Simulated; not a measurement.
# Bands by layer and vacuum level of monolayer T-PtSe2, part 3 of 4

Aim: the bands that angle-resolved photoemission would see on monolayer T-PtSe2, and the vacuum level.

What experiments report for this system:
- Work function, average local work function of 1H domains: 4.82 eV (STM I(z) spectroscopy; 1H domains in patterned 1H/1T monolayer on Pt(111); Local work function from STM I(z) spectra, averaged over small 1H domains in a patterned, Se-deficient 1H/1T film on Pt(111); free-standing 1H unstable.). “Intrinsically patterned two-dimensional materials for selective adsorption of molecules and nanoclusters”, 2020, arxiv:2004.02433.
- Band energy, conduction band minimum above the Fermi level, 1 ML: 0.24 eV (scanning tunnelling spectroscopy; MBE-grown monolayer islands on bilayer graphene; relative to Fermi level, set by substrate work function and charge transfer from graphene; average over islands). “Atomic-layer controlled THz Spintronic emission from Epitaxially grown Two dimensional PtSe2/ferromagnet heterostructures”, 2023, arxiv:2305.06895.
- Band energy, valence band maximum of the first layer, energy below the Fermi level: 1.47 eV (scanning tunnelling spectroscopy; MBE-grown first layer on HOPG; 77 K; Relative to the Fermi level, which depends on substrate and doping; not an intrinsic band energy). “Precise Layer-Dependent Electronic Structure of MBE-Grown PtSe2”, 2021, arxiv:2105.03334.

DFT, PBE, plane-wave PAW, default files, scalar-relativistic (the session's first sound run).

So far, gap on the k-mesh (eV): step 3 (relaxing the atoms) 1.66.

## Step 4: Bands by layer (continued)

Window up to 7.3 eV. Shell moments, by row:

```csv
element,shell,occupied states an atom,centre of occupied part (eV),rms width of occupied part (eV),centre up to the window's top (eV),rms width up to the window's top (eV)
Se,4s,1.888,-11.71,2.757,-10.98,4.27
Se,4p,4.258,-2.694,2.13,-1.201,3.143
Pt,6s,0.775,-7.239,4.482,-0.255,7.213
Pt,6p*,0.2307,-2.803,2.445,5.829,2.211
Pt,5d,8.694,-3.438,2.091,-2.741,2.712
```

The spectra weight each projected shell by its atomic cross section (Dirac–Hartree–Slater) and angular factor, for unpolarised light with the analyser at 54.7° from the beam. Broadening, on top of any smearing of the DOS itself: a Gaussian of 0.35 eV and a Lorentzian of 0.2 eV plus 0 times the binding energy (full widths), Fermi edge at 300 K. Each atom is damped by exp[−depth/(λ cos θ)], θ = 0° from the normal, λ from the universal curve. Curves are cut 10 eV under the photon energy, above any shell that the free atom's threshold puts out of reach, or at the lower edge of the window: 15.8 eV at 40.8 eV, 15.8 eV at 100 eV, 15.8 eV at 1486.7 eV and 15.8 eV at 5414.7 eV. A star in tables and legends marks shells that hold the states left over by the projection (0.9 % of the filled ones), a stand-in for orbitals that the files don't project on. Dipole terms alone, which is rough above 3 keV; no background, satellites or final-state effects.

How the area divides among the shells (%):

| shell | 40.8 eV | 100 eV | 1486.7 eV | 5414.7 eV |
| --- | --- | --- | --- | --- |
| Se 4s | 1.0 | 13.9 | 13.9 | 20.5 |
| Se 4p | 4.5 | 13.0 | 20.0 | 14.0 |
| Pt 6s | 0.0 | 0.4 | 0.7 | 1.5 |
| Pt 5d | 94.4 | 72.8 | 65.3 | 63.8 |

Regions along c: top from 10.5 to 14.0 Å, middle from 7.2 to 10.3 Å.

States with weight above 0.08 nearest the zero at K of the zone, within the window kept, -6.1 to 5.2 eV (levels that the program groups as degenerate share a row):

```
E (eV)  weight, total  weight, top  weight, middle
 -5.25           1.00         0.05            0.81
 -4.86           2.00         0.07            1.72
 -3.43           2.00         0.21            1.49
 -2.51           1.00         0.01            0.98
 -2.24           1.00         0.10            0.64
 -0.96           2.00         0.18            1.56
  1.81           2.00         0.26            1.33
```

States with weight above 0.08 nearest the zero at Γ of the zone, within the window kept, -6.1 to 5.2 eV (levels that the program groups as degenerate share a row):

```
E (eV)  weight, total  weight, top  weight, middle
 -5.08           1.00         0.14            0.64
 -5.08           2.00         0.03            1.89
 -2.84           2.00         0.01            1.97
 -1.24           1.00         0.11            0.74
 -0.61           1.00         0.24            0.47
  0.00           2.00         0.16            1.39
  2.98           2.00         0.19            1.36
  4.52           1.00         0.31            0.26
```

States with weight above 0.08 nearest the zero at M of the zone, within the window kept, -6.1 to 5.2 eV (levels that the program groups as degenerate share a row):

```
E (eV)  weight, total  weight, top  weight, middle
 -4.63           1.00         0.02            0.92
 -3.93           1.00         0.09            0.77
 -3.76           1.00         0.12            0.65
 -2.29           1.00         0.00            1.00
 -2.29           1.00         0.04            0.89
 -1.94           1.00         0.04            0.89
 -1.81           1.00         0.06            0.76
 -1.41           1.00         0.21            0.48
  2.42           1.00         0.13            0.71
  2.73           1.00         0.10            0.67
```

The largest force component on a free atom is 0.103 eV/Å. The relaxation held a dispersion term that this run leaves out, so the two needn't agree; the term doesn't enter the levels.

## Step 5: With spin–orbit coupling

This step: DFT, PBE, plane-wave PAW, default files, with spin-orbit coupling.

Spin–orbit coupling splits and shifts levels of heavy atoms, so the bands are solved again with spinors.

Input file input.yaml:

```yaml
crystal:
  lattice:
    - [3.7240000002, 0.0, 0.0]
    - [-1.8620000001, 3.2250786038, 0.0]
    - [0.0, 0.0, 17.531]
  atoms:
    - { symbol: Se, position: [0.3333333333, 0.6666666667, 0.5748669737] }
    - { symbol: Pt, position: [0.0, 0.0, 0.5] }
    - { symbol: Se, position: [0.6666666667, 0.3333333333, 0.4251330263] }
kpoints:
  mp_grid: { grid: [12, 12, 1] }
  band_path:
    path:
      - [0.3333333333333, 0.3333333333333, 0.0]
      - [0.0, 0.0, 0.0]
      - [0.5, 0.0, 0.0]
      - [0.3333333333333, 0.3333333333333, 0.0]
    npoints: 20
scf:
  occupations: { method: fermi_dirac, width: 0.02 }
  n_extra_bands: 16
hamiltonian:
  xc: pbe
  pseudopotentials: { kind: paw_fr }
output:
  forces: true
  write_potential: true
  volumetric_format: []
  fatbands: true
magnetization:
  noncollinear: true
  spin_orbit: true
```

On the command line:

```
$ dft run input.yaml --threads 2 --pin off --max-ram 4096MiB --backend cpu --events-out ev --progress --plain --runs-dir out
```

Numbers of over 12 decimals in the logs are rounded to 6 here.

The log of the run:

```text
[...]
non-collinear run that drives no moment, with spin-orbit: no starting moment large enough to seed its density (crystal.atoms[].spin), no starting occupations that ask for one, no magnetisation constraint and no magnetic field, so the semilocal B_xc is pinned to zero
Crystal: 3 atoms, lattice volume = 210.551 Å³
Basis set: ecut = 420 eV, 4127 PW (Γ), exchange–correlation on 50×50×240 points (8 copies of the dense FFT grid, shifted against one another)
Bands: 66, of which v1, the nominal top of the filled ones, is band 50 counted from 1 (49 counted from 0)
Symmetry: 12 space group operations + 12 with time reversal
[...]
k-points: 19 of 144
Projection manifold: j_resolved (fully-relativistic pseudo-atomic orbitals)
[...]
SCF iter   1: F=—  HF=-23498.123183 eV  |F-HF|=—  |Δ(HF+E_count)|=         —  Δρ=4.55e-2  dr2=4.64e0  dr2_m=0.00e0 (ungated)  ethr=3.10e-3  |M|=0.00e0 ∫|m|=0.00e0 μB  |m|>n=0.0e0 m-floor=0.0e0 τ_xc=0.0e0  β_m=0.30  ⟨swp⟩=10.2  Hψ=3399  notcnv=0  defer=46
[...]
spin=Noncollinear: Resta preconditioning applied to the charge; magnetization (m_x, m_y, m_z) channels mix plain (no charge-response kernel on spin).
SCF iter   2: F=—  HF=-23497.341730 eV  |F-HF|=—  |Δ(HF+E_count)|=   7.81e-1  Δρ=1.74e-2  dr2=2.98e-1  dr2_m=0.00e0 (ungated)  ethr=3.10e-3  |M|=0.00e0 ∫|m|=0.00e0 μB  |m|>n=0.0e0 m-floor=0.0e0 τ_xc=0.0e0  β_m=0.30  ⟨swp⟩=2.8  Hψ=953  notcnv=0  defer=228
[...]
SCF iter   9: F=-23497.295458 eV  HF=-23497.295458 eV  |F-HF|=7.09e-9  |Δ(HF+E_count)|=   3.20e-8  Δρ=1.67e-6  dr2=4.28e-9  dr2_m=0.00e0 (ungated)  ethr=2.00e-10  |M|=0.00e0 ∫|m|=0.00e0 μB  |m|>n=0.0e0 m-floor=0.0e0 τ_xc=0.0e0  ⟨swp⟩=22.4  Hψ=5801  notcnv=0
SCF 1 converged in 9 iterations: F = -23497.295458 eV  dr2 = 4.28e-9
[...]
SCF converged after 9 iterations
Magnetization: |M| = 0.0000 μB,  M = (+0.0000, +0.0000, +0.0000) μB
Absolute magnetization: 0.0000 μB (∫|m|)
  site 0: m = (+0.0000, +0.0000, +0.0000) μB, |m| = 0.0000 μB  (R = 1.04 Å)
  site 1: m = (+0.0000, +0.0000, +0.0000) μB, |m| = 0.0000 μB  (R = 1.04 Å)
  site 2: m = (+0.0000, +0.0000, +0.0000) μB, |m| = 0.0000 μB  (R = 1.04 Å)
Free energy (F): -23497.295458 eV
[...]
Internal energy: -23497.295458 eV  (E = F + TS)
E sigma→0 (E₀):  -23497.295458 eV
Fermi energy:    0.281959 eV
[...]
--- Forces (eV/Å), atoms counted from 1 ---
  atom   1  Se     0.00000000     0.00000000     0.12156365
  atom   2  Pt     0.00000000     0.00000000     0.00000000
  atom   3  Se    -0.00000000    -0.00000000    -0.12156365
  max |Σ_I F_I| component: 2.78e-17 eV/Å
--- Band table (eV; the first three rows and the last of 19) ---
  k-point 0: bands = [... 46 lower, -0.6786, -0.6786, -0.3202, -0.3202, 2.4319, 2.4319, 2.4856, 2.4856, ... 12 higher]
  k-point 1: bands = [... 46 lower, -0.6661, -0.6661, -0.3532, -0.3532, 1.9594, 1.9594, 2.3479, 2.3479, ... 12 higher]
  k-point 2: bands = [... 46 lower, -0.6345, -0.6345, -0.4464, -0.4464, 1.1497, 1.1497, 2.1418, 2.1418, ... 12 higher]
  k-point 18: bands = [... 46 lower, -1.5398, -1.5398, -1.3677, -1.3677, 1.2983, 1.2983, 1.3070, 1.3070, ... 12 higher]
```

Elapsed: 2.5 min, on 2 threads of Arm Neoverse V1, shared host; peak memory 1.2 GiB; 5 min of CPU time.

This step gave:

```yaml
free_energy: -23497.2955 eV
fermi_energy: 0.2820 eV
gap_on_the_k_mesh: 1.224 eV
gap_on_the_path: 1.202 eV
least_direct_gap_on_the_path: 1.417 eV
valence_top_on_path: 0 eV
ionisation_potential_upper_face: 5.495 eV
upper_vacuum_level_less_the_lowest_empty_level_kohn_sham_affinity: 4.293 eV
ionisation_potential_lower_face: 5.495 eV
```

Electronic bands along the path, in eV, zero at the valence-band maximum; v1 is the highest filled band, c1 the lowest empty one:

| point | v4 | v3 | v2 | v1 | c1 | c2 | c3 | c4 |
| --- | --- | --- | --- | --- | --- | --- | --- | --- |
| K | -1.22 | -1.22 | -1.05 | -1.05 | 1.62 | 1.62 | 1.63 | 1.63 |
| halfway | -0.86 | -0.86 | -0.19 | -0.19 | 1.57 | 1.57 | 1.68 | 1.68 |
| Γ | -0.36 | -0.36 | 0.00 | 0.00 | 2.75 | 2.75 | 2.81 | 2.81 |
| halfway | -0.57 | -0.57 | -0.28 | -0.28 | 1.22 | 1.22 | 2.37 | 2.37 |
| M | -1.86 | -1.86 | -1.53 | -1.53 | 2.23 | 2.23 | 2.53 | 2.53 |
| halfway | -1.42 | -1.42 | -1.09 | -1.09 | 1.75 | 1.75 | 2.08 | 2.08 |
| K | -1.22 | -1.22 | -1.05 | -1.05 | 1.62 | 1.62 | 1.63 | 1.63 |

Side by side:

| quantity | this run | base run | difference |
| --- | --- | --- | --- |
| ionisation potential, upper face (eV) | 5.495 | 5.6929 | -0.198 |
| upper vacuum level less the lowest empty level (Kohn–Sham affinity) (eV) | 4.293 | 4.3089 | -0.0159 |
| gap on the path (eV) | 1.2025 | 1.384 | -0.181 |
| gap on the k-mesh (eV) | 1.2244 | 1.4022 | -0.178 |

One result that differs is the gap on the path, 1.20 eV against 1.38 eV.

## Step 6: With LDA

This step: DFT, LDA, plane-wave PAW, default files, scalar-relativistic.

The run is repeated with LDA on the same cell, to see how much the levels hang on the functional.

Input file input.yaml:

```yaml
crystal:
  lattice:
    - [3.7240000002, 0.0, 0.0]
    - [-1.8620000001, 3.2250786038, 0.0]
    - [0.0, 0.0, 17.531]
  atoms:
    - { symbol: Se, position: [0.3333333333, 0.6666666667, 0.5748669737] }
    - { symbol: Pt, position: [0.0, 0.0, 0.5] }
    - { symbol: Se, position: [0.6666666667, 0.3333333333, 0.4251330263] }
kpoints:
  mp_grid: { grid: [12, 12, 1] }
scf:
  occupations: { method: fermi_dirac, width: 0.02 }
  n_extra_bands: 8
hamiltonian:
  xc: lda
  pseudopotentials: { kind: paw }
output:
  forces: true
  write_potential: true
  volumetric_format: []
  eigenstates:
    kpoints:
      - [0.33333333, 0.33333333, 0.0]
      - [0.31666667, 0.31666667, 0.0]
      - [0.3, 0.3, 0.0]
      - [0.28333333, 0.28333333, 0.0]
      - [0.26666667, 0.26666667, 0.0]
      - [0.25, 0.25, 0.0]
      # [... 40 more points ...]
      - [0.36666667, 0.26666667, 0.0]
      - [0.35, 0.3, 0.0]
    e_range: [-8.0, 6.0]
    unfold:
      supercell_matrix: [[1, 0, 0], [0, 1, 0], [0, 0, 1]]
      layers:
        axis: 3
        edges: [0.199646, 0.399293, 0.413553, 0.586447, 0.600707, 0.800354]
```

The log of the run:

```text
[...]
Crystal: 3 atoms, lattice volume = 210.551 Å³
Basis set: ecut = 420 eV, 4127 PW (Γ)
Bands: 33, of which v1, the nominal top of the filled ones, is band 25 counted from 1 (24 counted from 0)
Symmetry: 12 space group operations
[...]
k-points: 19 of 144
[...]
SCF iter   1: F=—  HF=-23012.455411 eV  |F-HF|=—  |Δ(HF+E_count)|=         —  Δρ=2.82e-3  dr2=7.72e-3  ethr=1.77e-3  ⟨swp⟩=8.3  Hψ=3011  notcnv=0
[...]
SCF iter   7: F=-23012.452990 eV  HF=-23012.452990 eV  |F-HF|=8.61e-9  |Δ(HF+E_count)|=   8.17e-8  Δρ=2.39e-6  dr2=1.58e-8  ethr=2.00e-10  ⟨swp⟩=17.8  Hψ=4624  notcnv=0
SCF 1 converged in 7 iterations: F = -23012.452990 eV  dr2 = 1.58e-8
[...]
SCF converged after 7 iterations
Free energy (F): -23012.452990 eV
[...]
Internal energy: -23012.452990 eV  (E = F + TS)
E sigma→0 (E₀):  -23012.452990 eV
Fermi energy:    -0.110257 eV
[...]
--- Forces (eV/Å), atoms counted from 1 ---
  atom   1  Se     0.00000000     0.00000000    -0.60099483
  atom   2  Pt     0.00000000     0.00000000     0.00000000
  atom   3  Se     0.00000000    -0.00000000     0.60099483
  max |Σ_I F_I| component: 2.31e-18 eV/Å
--- Band table (eV; the first three rows and the last of 19) ---
  k-point 0: bands = [... 21 lower, -2.0205, -1.4196, -0.7840, -0.7840, 2.1781, 2.1781, 3.6825, 4.5395, ... 4 higher]
  k-point 1: bands = [... 21 lower, -2.2761, -1.2841, -0.8317, -0.7798, 1.6657, 2.0632, 3.9797, 4.8091, ... 4 higher]
  k-point 2: bands = [... 21 lower, -2.7375, -1.0204, -0.9507, -0.8504, 0.8142, 1.8559, 4.6045, 5.1126, ... 4 higher]
  k-point 18: bands = [... 21 lower, -3.2764, -3.0420, -1.7281, -1.7281, 0.9737, 0.9737, 5.2408, 7.3207, ... 4 higher]
```

The job ended after 8.9 s (2 threads; peak memory 0.47 GiB; 18 s of CPU time).

Numbers from this step:

```yaml
free_energy: -23012.4530 eV
fermi_energy: -0.1103 eV
gap_on_the_k_mesh: 1.329 eV
ionisation_potential_upper_face: 5.926 eV
upper_vacuum_level_less_the_lowest_empty_level_kohn_sham_affinity: 4.618 eV
ionisation_potential_lower_face: 5.926 eV
gap_on_the_path: 1.308 eV
```

A(k,E), total over k along the path and E. Zero: valence-band maximum.

Ten even steps from '0' (0.0 eV⁻¹) to '9' (5.0 eV⁻¹), each cell a mean:
```
000000000220102200232000031000
000000000013221000001222200000
000000000000000000000000000000
000000000000000000000000000000
000000000246563323332333200000
023332013230002100002332365220
543334642100000121231000001345
000000000000000002100000000000
000000000000000000000000000000
000023348867776895200000000000
133201561133333214653100000221
443335200003331000034532455544
001330001320002210003356300000
665323322000000012323587865666
000000000557675432233300131000
665443555200000131001221125666
001233200000000002332145543200
245544443100000135666533322232
632346456789998764320000001136
012100000000000000003200012220
000000000000000000000022220000
000000000000000000000000000000
```
Columns: k along the path (Å⁻¹) from 0 to 2.66; rows upwards: E (eV) from -7.03 to 5.26.

Peaks of A(k,E) at the labelled points: for each region the eleven nearest the zero at most, each over 6 % of that point's highest, and the highest may be left out; weight and spread sum the levels within three half widths or 0.3 eV, so near peaks share levels. Peaks of the spectral function, the first 40 of 70 rows:

```
point  weight on  E (eV)  A (1/eV)  weight near the peak  rms spread of levels (eV)
    K      total   -5.29      6.52                     1                          0
    K      total   -4.89     12.37                     2                          0
    K      total   -3.45     12.52                     2                          0
    K      total   -2.49      6.62                     2                      0.117
    K      total   -2.27     6.545                     2                      0.117
    K      total   -0.95     12.74                     2                          0
    K      total    1.75     12.66                     2                          0
    K        top   -5.29     0.318                 0.049                          0
    K        top   -4.89     0.473                 0.076                          0
    K        top   -3.45     1.276                 0.204                          0
    K        top   -2.27     0.663                 0.112                      0.051
    K        top   -0.95     1.137                 0.178                          0
    K        top    1.75     1.648                  0.26                          0
    K     middle   -5.29     5.305                 0.812                          0
    K     middle   -4.89     10.61                 1.716                          0
    K     middle   -3.45     9.324                 1.488                          0
    K     middle   -2.49     6.353                 1.612                      0.115
    K     middle   -2.27     4.268                 1.612                      0.115
    K     middle   -0.95     9.938                 1.561                          0
    K     middle    1.75     8.402                 1.327                          0
    Γ      total   -5.09     18.94                     3                      0.005
    Γ      total   -2.83     12.75                     2                          0
    Γ      total   -1.25     6.216                     1                          0
    Γ      total   -0.63     6.287                     1                          0
    Γ      total   -0.01      12.6                     2                          0
    Γ      total    2.95     12.41                     2                          0
    Γ      total    4.47     6.292                     1                          0
    Γ        top   -5.09     1.065                 0.169                      0.004
    Γ        top   -1.25     0.671                 0.107                          0
    Γ        top   -0.63     1.496                 0.241                          0
    Γ        top   -0.01     1.034                 0.163                          0
    Γ        top    2.95     1.164                 0.187                          0
    Γ        top    4.47     1.839                 0.294                          0
    Γ     middle   -5.09     15.94                 2.525                      0.004
    Γ     middle   -2.83     12.58                 1.974                          0
    Γ     middle   -1.25     4.589                  0.74                          0
    Γ     middle   -0.63     3.015                 0.474                          0
    Γ     middle   -0.01     8.757                 1.391                          0
    Γ     middle    2.95     8.468                 1.366                          0
    Γ     middle    4.47     2.035                 0.322                          0
```

From the valence-band maximum. Planar mean, electrostatic potential against z:

```csv
z (Å),"planar mean, electrostatic potential (eV)"
0.0,5.93
0.5,5.93
1.0,5.93
1.5,5.93
2.0,5.93
2.5,5.93
3.0,5.93
3.5,5.93
4.0,5.92
4.5,5.92
5.0,5.89
5.5,5.78
6.0,5.31
6.5,3.13
7.0,-1.34
7.5,-2.88
8.0,-6.19
8.5,-11.0
9.0,-11.2
9.5,-6.54
10.0,-2.98
10.5,-1.49
11.0,2.86
11.5,5.25
12.0,5.77
12.5,5.89
13.0,5.92
13.5,5.92
14.0,5.93
14.5,5.93
15.0,5.93
15.5,5.93
16.0,5.93
16.5,5.93
17.0,5.93
```

Levels are drawn here with a half width of 0.05 eV, so heights of A(k,E) don't compare between steps with other widths.

The two runs compared:

```csv
quantity,this run,base run,difference
"ionisation potential, upper face (eV)",5.9263,5.6929,0.233
upper vacuum level less the lowest empty level (Kohn–Sham affinity) (eV),4.6183,4.3089,0.309
gap on the path (eV),1.308,1.384,-0.0760
gap on the k-mesh (eV),1.3294,1.4022,-0.0728
```

One result that differs is the upper vacuum level less the lowest empty level (Kohn–Sham affinity), 4.62 eV against 4.31 eV.

(Continued in part 4 of 4.)

[Logs are printed without paths, hosts, clocks, repeated set-up lines and the standing remarks that a program may print on its own settings, such as how far it seeks lower states.]

[Hosts, paths, dates, database ids (printed as entryN), source tags and the programs' standing remarks are cut or masked in the printed files.]

[Maps of the electrostatic potential energy from the program leave out the sawtooth potential of an applied field or a dipole correction, so their vacuum need not be flat; work functions include it.]
